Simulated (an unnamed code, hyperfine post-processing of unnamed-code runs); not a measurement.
# GdZnPO: paramagnetic NMR shifts, part 2 of 2

How far does Gd shift the 31P, 17O and 67Zn resonances of GdZnPO at 340 K?

DFT, PBEsol+U, plane-wave PAW, default files, collinear spin, scalar-relativistic.

So far: Starting point; All moments parallel; Reversing single moments.

## Step 3: Reversing single moments (continued)

The parallel state has -27628.9893 eV at zero smearing. Each flip reverses one ion with all its periodic images. It gives an energy and, by half the change of the contact field, the share of that set of ions in each shift at 340 K (ppm; atoms of one site can get unlike shares):

| atom reversed | energy (eV) | change (meV) | P | O | Zn |
| --- | --- | --- | --- | --- | --- |
| Gd1 | -27628.9920 | -2.7 | -9230 / 64 | -8320 / -2590 | -7430 / -601 |

In mean-field theory Θ = ΔE (S + 1) / (6 S k_B): Θ = -7 K. Couplings between an ion and its own images are missing, and in this cell images lie no farther than 1.2 times the shortest distance between magnetic ions, so couplings that may matter are lost and this Θ is not relied on. Θ = 0 is used for the shifts.

## Step 4: The ladder of functionals

Spin transfer to the ligands hangs on how far the functional delocalises the open shell, so other levels show how much the fields depend on it.

Contact fields (T) with all moments parallel; times on 4 threads of Arm Neoverse V2, shared host. B3LYP ran on a 4×4×4 mesh, against 6×6×6 for the first row. Each level takes the cutoff that its files ask for.

| level | moment (μB) | time | P | O | Zn |
| --- | --- | --- | --- | --- | --- |
| PBEsol +U Gd 8 eV | 14.00 | 18 s | -1.55 | -1.84 | -1.35 |
| LDA +U Gd 6 eV | 14.00 | 15 s | -1.40 | -1.82 | -1.20 |
| r2SCAN | 14.00 | 36 s | -1.33 | -2.01 | -1.43 |
| B3LYP | 14.00 | 68 s | -0.839 | -1.28 | -0.978 |

## Step 5: Shifts at temperature

The shift is δ = B · g μB (S + 1) / (3 k_B (T − Θ)) with g = 2; at 340 K and Θ = 0 K one tesla gives 5927 ppm. The anisotropy is a sum over point dipoles on the Gd ions, scaled alike; on atoms bound to Gd, spin in their own p shell adds an anisotropy that this leaves out.

| site | nucleus | δ_iso (ppm) | reduced anisotropy (ppm) | asymmetry |
| --- | --- | --- | --- | --- |
| P | 31P | -9170 | 2700 | 0.00 |
| O | 17O | -10900 | -3970 | 0.00 |
| Zn | 67Zn | -8030 | 4120 | 0.00 |

The reduced anisotropy is δ_zz − δ_iso, with zz the principal value farthest from δ_iso. The flips give a small Θ, as is common among 4f⁷ ions.

31P MAS at 11.7 T (201.8 MHz), 60 kHz, 340 K; contact and dipolar shift alone, no orbital or quadrupolar part; lines under 1.5 % of the strongest are left out. Lines of the NMR spectrum (strongest = 100):

| position (ppm) | label | intensity |
| --- | --- | --- |
| -11250.0 | P -7 | 1.8 |
| -10952.7 | P -6 | 6.5 |
| -10655.5 | P -5 | 28 |
| -10358.2 | P -4 | 86 |
| -10060.9 | P -3 | 100 |
| -9763.7 | P -2 | 63 |
| -9466.4 | P -1 | 33 |
| -9169.2 | P centre | 23 |
| -8871.9 | P +1 | 36 |
| -8574.6 | P +2 | 42 |
| -8277.4 | P +3 | 17 |
| -7980.1 | P +4 | 29 |
| -7682.8 | P +5 | 22 |
| -7385.6 | P +6 | 32 |
| -7088.3 | P +7 | 25 |
| -6791.1 | P +8 | 15 |
| -6493.8 | P +9 | 7.3 |
| -6196.5 | P +10 | 2.9 |

67Zn MAS at 11.7 T (31.2 MHz), 60 kHz, 340 K; contact and dipolar shift alone, no orbital or quadrupolar part; lines under 1.5 % of the strongest are left out. NMR lines, with heights relative to the strongest:

| position (ppm) | label | intensity |
| --- | --- | --- |
| -11869.3 | Zn -2 | 4.5 |
| -9948.1 | Zn -1 | 50 |
| -8027.0 | Zn centre | 100 |
| -6105.9 | Zn +1 | 25 |
| -4184.7 | Zn +2 | 14 |
| -2263.6 | Zn +3 | 1.9 |

## Step 6: A run that failed

One trial run was spoilt on purpose (an unknown element).

The input, input.yaml:

```yaml
crystal:
  lattice:
    - [1.9677440335, 1.1360775474, 10.2175061798]
    - [-1.9677440335, 1.1360775474, 10.2175061798]
    - [0.0, -2.2721550949, 10.2175061798]
  atoms:
    - { symbol: gd, position: [0.6197989598, 0.6197989598, 0.6197989598], spin: 7.0 }
    - { symbol: Gd, position: [0.3802010402, 0.3802010402, 0.3802010402], spin: 7.0 }
    - { symbol: Zn, position: [0.1963170332, 0.1963170332, 0.1963170332] }
    - { symbol: Zn, position: [0.8036829668, 0.8036829668, 0.8036829668] }
    - { symbol: P, position: [0.8871628474, 0.8871628474, 0.8871628474] }
    - { symbol: P, position: [0.1128371526, 0.1128371526, 0.1128371526] }
    - { symbol: O, position: [0.3054258121, 0.3054258121, 0.3054258121] }
    - { symbol: O, position: [0.6945741879, 0.6945741879, 0.6945741879] }
magnetization:
  spin_polarized: true
kpoints:
  mp_grid: { grid: [6, 6, 6] }
scf:
  lower_state_search: "off"
  occupations: { method: fermi_dirac, width: 0.02 }
  max_iter: 80
hamiltonian:
  xc: pbesol
  hubbard: [{ species: Gd, l: f, u_eff: 8 }]
output:
  efg:
    contact_densities: true
    quadrupole_moments_barn: { Gd: 1.27, Zn: 0.122, O: -0.02558 }
  forces: true
```

Launch:

```sh
$ dft run input.yaml --threads 4 --pin off --max-ram 8192MiB --backend cpu --events-out ev --progress --plain --runs-dir out
```

Log:

```text
Error: YAML parse error: error: line 7 column 17: `gd` is not an element symbol (H … Og, case-exact)
 --> <input>:7:17
  |
5 |     - [0.0, -2.2721550949, 10.2175061798]
6 |   atoms:
7 |     - { symbol: gd, position: [0.6197989598, 0.6197989598, 0.6197989598], spin: 7…
  |                 ^ `gd` is not an element symbol (H … Og, case-exact)
8 |     - { symbol: Gd, position: [0.3802010402, 0.3802010402, 0.3802010402], spin: 7…
9 |     - { symbol: Zn, position: [0.1963170332, 0.1963170332, 0.1963170332] }
  |
```

It took 0.02 s on 4 threads of Arm Neoverse V2, shared host; peak memory 0.02 GiB.

The program refused it. It gives no fields.

## Step 7: Outcome

| Property | Result |
| --- | --- |
| spin of Gd | 3.50 |
| Weiss constant, mean field (rough, not used) | -7 K |
| 31P contact shift at 340 K, Θ = 0 K | -9170 ppm |
| 17O contact shift at 340 K, Θ = 0 K | -10900 ppm |
| 67Zn contact shift at 340 K, Θ = 0 K | -8030 ppm |

**Reading.** At 340 K the Gd moments shift 31P on P by -9170 ppm, 17O on O by -10900 ppm and 67Zn on Zn by -8030 ppm, scaled with a pure Curie law. No measured Weiss constant is at hand, and the one from single flips is too rough to scale with, so the shifts are given for a pure Curie law; each 30 K of Θ would move them by about 9 %. Over the levels shown that keep the moment, the field at P runs from -1.55 T (PBEsol +U Gd 8 eV) to -0.839 T (B3LYP). 1 further run of this session (trial settings, or flips that did not finish) is not shown. The shift of P is negative: the spin density at the nucleus is opposite to the Gd moments, the mark of spin polarisation outweighing delocalisation. All this holds only well above the ordering temperature and the strongest exchange, neither of which is computed. The orbital (chemical) shift and the pseudocontact shift from g anisotropy are not included. The contact density that the log prints at Gd itself is not to be used: it has the opposite sign to measured fields of 4f⁷ ions. Fields at its neighbours can be tens of per cent off. For anions bound to the magnetic ion the point-dipole anisotropy lacks the spin in their own p orbitals, and their lines are broad and relax fast. On O total and valence fields differ by over a quarter of the total (by up to 0.33 times the total); that core part hangs on the functional and on the program's treatment of the cores, and where it exceeds the total neither size nor sign of the shift is settled. The dipole sum is for a spherical crystallite; bulk susceptibility, which broadens real lines, and quadrupolar couplings are left out.

[Logs are printed without paths, hosts, clocks, repeated set-up lines and the standing remarks that a program may print on its own settings, such as how far it seeks lower states.]

[Hosts, paths, dates, database ids (printed as entryN), source tags and the programs' standing remarks are cut or masked in the printed files.]
